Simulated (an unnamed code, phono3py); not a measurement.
# BAs (F-43m): solver, mesh and scattering choices in phono3py, part 2 of 2

Aim: with force constants in hand, see how mesh, solver, isotopes and boundaries change the conductivity of BAs.

Experimental results on record:
- thermal conductivity 1160 W/m/K near room temperature (given in “Boron isotope effect on the thermal conductivity of boron arsenide single crystals”, 2019, arxiv:1910.02152)
- thermal conductivity 1000 W/m/K near room temperature (given in “Thermal expansion coefficient and lattice anharmonicity of cubic boron arsenide”, 2019, arxiv:1903.01668)

phono3py 4.10.0; DFT LDA, scalar-relativistic, plane waves, PAW; phono3py on the unnamed code's force constants.

So far, κ at 300 K (W/m/K): step 2 (relaxation-time solution) 1477; step 14 (q-mesh of the transport sums 19×19×19, solver LBTE) 2440; step 15 (solver RTA with coherences (SMM19)) 1478; step 16 (delta function Gaussian, sigma 0.03 THz) 1465; step 17 (delta function Gaussian, sigma 0.05 THz) 1459.

### Step 19. Without the dipole term, third order supercell 3×3×3, supercell 6×6×6 (continued)

W/m/K. Kappa, by row:

| T (K) | xx | yy | zz | yz | xz | xy |
| --- | --- | --- | --- | --- | --- | --- |
| 100 | 2845 | 2845 | 2845 | 0 | 0 | 0 |
| 300 | 1479 | 1479 | 1479 | 0 | 0 | 0 |
| 600 | 827.2 | 827.2 | 827.2 | 0 | 0 | 0 |

κ at 300 K goes from 1477 to 1479 W/(m K). Only the interpolation between the solved wavevectors changes, and the fewer these are, the more it matters.

### Step 20. A changed mass, third order supercell 3×3×3, supercell 6×6×6

Changing one mass at fixed force constants separates the effect of mass from that of bonding.

phono3py.yaml

```yaml
phono3py:
  version: "4.10.0"
  frequency_unit_conversion_factor: 15.633302
  symmetry_tolerance: 1.00000e-05

physical_unit:
  atomic_mass: "AMU"
  length: "angstrom"

space_group:
  type: "F-43m"
  number: 216
  Hall_symbol: "F -4 2 3"

primitive_matrix:
- [  1.000000000000000,  0.000000000000000,  0.000000000000000 ]
- [  0.000000000000000,  1.000000000000000,  0.000000000000000 ]
- [  0.000000000000000,  0.000000000000000,  1.000000000000000 ]

supercell_matrix:
- [   3,   0,   0 ]
- [   0,   3,   0 ]
- [   0,   0,   3 ]

# [primitive_cell block left out]
unit_cell:
  lattice:
  - [     0.000000000000000,     2.366041778300000,     2.366041778300000 ] # a
  - [     2.366041778300000,     0.000000000000000,     2.366041778300000 ] # b
  - [     2.366041778300000,     2.366041778300000,     0.000000000000000 ] # c
  points:
  - symbol: B # 1
    coordinates: [  0.000000000000000,  0.000000000000000,  0.000000000000000 ]
    mass: 10.810000
    reduced_to: 1
  - symbol: As # 2
    coordinates: [  0.250000000000000,  0.250000000000000,  0.250000000000000 ]
    mass: 74.921595
    reduced_to: 2

# [supercell block left out]
phonon_supercell_matrix:
- [   6,   0,   0 ]
- [   0,   6,   0 ]
- [   0,   0,   6 ]

# [phonon_primitive_cell block left out]
# [phonon_supercell block left out]
nac:
  born_effective_charge:
  - # 1 (B)
    - [ -0.539379002098638,  0.000000000000000,  0.000000000000000 ]
    - [  0.000000000000000, -0.539379002098638,  0.000000000000000 ]
    - [  0.000000000000000,  0.000000000000000, -0.539379002098638 ]
  - # 2 (As)
    - [  0.539379002098638,  0.000000000000000,  0.000000000000000 ]
    - [  0.000000000000000,  0.539379002098638,  0.000000000000000 ]
    - [  0.000000000000000,  0.000000000000000,  0.539379002098638 ]
  dielectric_constant:
    - [  9.661641836178292,  0.000000000000000,  0.000000000000000 ]
    - [  0.000000000000000,  9.661641836178294,  0.000000000000000 ]
    - [  0.000000000000000,  0.000000000000000,  9.661641836178294 ]
  unit_conversion_factor: 14.399645
```

Launch:

```bash
$ phono3py phono3py.yaml --mesh 23 23 23 --br --mass 5.405 74.922 --ts 100 300 600
```

Wall time 76 s (8 threads of Arm Neoverse V1, shared host); peak memory 0.31 GiB.

This step gave:

```yaml
kappa_at_300_k: 1924 W/m/K
kappa_xx_yy_zz_at_300_k: 1924, 1924, 1924 W/m/K
```

W/m/K. Kappa, by row:

```csv
T (K),xx,yy,zz,yz,xz,xy
100,4730,4730,4730,0,0,0
300,1924,1924,1924,0,0,0
600,975.1,975.1,975.1,0,0,0
```

Without isotope scattering in either run, κ at 300 K goes from 1836 to 1924 W/(m K).

### Step 21. Mass disorder, third order supercell 3×3×3, supercell 6×6×6

A typed mass variance takes the place of the natural one on the sites of one element, as a model of more or less disorder.

phono3py.yaml is that of step 20.

Launch:

```bash
$ phono3py phono3py.yaml --mesh 23 23 23 --br --isotope --mv 0.001 0 --ts 100 150 200 300 400 500 600 800
```

Wall time 84 s (8 threads); peak memory 0.31 GiB; 10 min of CPU time.

This step gave:

```
κ at 300 K            : 1545 W/m/K
κ xx, yy, zz at 300 K : 1545, 1545, 1545 W/m/K
```

W/m/K. Kappa, by row:

| T (K) | xx | yy | zz | yz | xz | xy |
| --- | --- | --- | --- | --- | --- | --- |
| 100 | 3096 | 3096 | 3096 | 0 | 0 | 0 |
| 150 | 2526 | 2526 | 2526 | 0 | 0 | 0 |
| 200 | 2100 | 2100 | 2100 | 0 | 0 | 0 |
| 300 | 1545 | 1545 | 1545 | 0 | 0 | 0 |
| 400 | 1215 | 1215 | 1215 | 0 | 0 | 0 |
| 500 | 998.6 | 998.6 | 998.6 | 0 | 0 | 0 |
| 600 | 847.2 | 847.2 | 847.2 | 0 | 0 | 0 |
| 800 | 649.6 | 649.6 | 649.6 | 0 | 0 | 0 |

κ at 300 K goes from 1477 in the base run to 1545 W/(m K).

### Step 22. An input with a fault, third order supercell 3×3×3, supercell 6×6×6

This input was changed on purpose, to see how the program answers.

phono3py.yaml is that of step 21.

Launch:

```bash
$ phono3py phono3py.yaml --mesh 9 9 9 --br --sigma 0.001 --ts 300
```

The job ended after 2.7 s (8 threads; peak memory 0.31 GiB; 4.6 s of CPU time).

The run finished. A setting was moved off its sound value on purpose, so it serves as a test and not as the result.

The fault put into the input: a Gaussian far narrower than the mesh, no isotopes, with which κ at 300 K comes out at 9.6e8 W/(m K).

### Step 23. Results

```
κ at 300 K, RTA, natural isotopes, mesh 23×23×23 : 1477 W/m/K
κ at 300 K, RTA, pure, mesh 23×23×23             : 1836 W/m/K
κ at 300 K, LBTE, mesh 19×19×19                  : 2440 W/m/K
κ at 300 K, with coherences, mesh 23×23×23       : 1478 W/m/K
κ at 300 K, no dipole term, mesh 23×23×23        : 1479 W/m/K
```

What this shows: On these constants κ of BAs at 300 K is 1477 W/(m K) in the base run, by relaxation time; smearing and coherences move that between 1459 and 1478. The full solution gives 2440 W/(m K) (phono3py, mesh 19×19×19). On the same constants and mesh the unnamed code's figure, which includes its coherence part, and phono3py's, which doesn't, differ by up to 0.35 %; with phono3py's own coherence part added, which is defined differently, the largest difference is 0.20 %. The last step of the mesh series (21 to 27) moves κ at 300 K by -0.5 %, while the coarsest mesh gives 188 % of the densest value. Normal processes make 83 % of the three-phonon scattering at 300 K, weighting modes by their heat capacity. A boundary length of 1 µm leaves 41 % of κ at 300 K. A boundary length of 100 µm leaves 98 % of κ at 300 K. Scaling the mass of B by 0.5 at fixed force constants, a model exercise, multiplies the isotope-free κ by 1.05. A mass variance of 0.001 on the B sites leaves 105 % of the base value. A measured thermal conductivity near room temperature is 1160 W/m/K (arxiv:1910.02152); the calculated 2440 W/m/K differs by +110 %. The relaxed cell is 3 % smaller in volume than the database cell, which stiffens most phonons and usually raises κ; no run here tested that. Four-phonon, defect and boundary scattering, which are left out, would lower the calculated value; thermal expansion is left out too.

[Logs are printed without paths, hosts, clocks, repeated set-up lines and the standing remarks that a program may print on its own settings, such as how far it seeks lower states.]

[Hosts, paths, dates, database ids (printed as entryN), source tags and the programs' standing remarks are cut or masked in the printed files.]

[A step with changed settings may run another functional than the one named; its input shows which.]

[Pressures of single members of a volume series are the stress at the run's cutoff; with an incomplete basis they can lie off −dE/dV of the same runs, and they are not shown converged.]
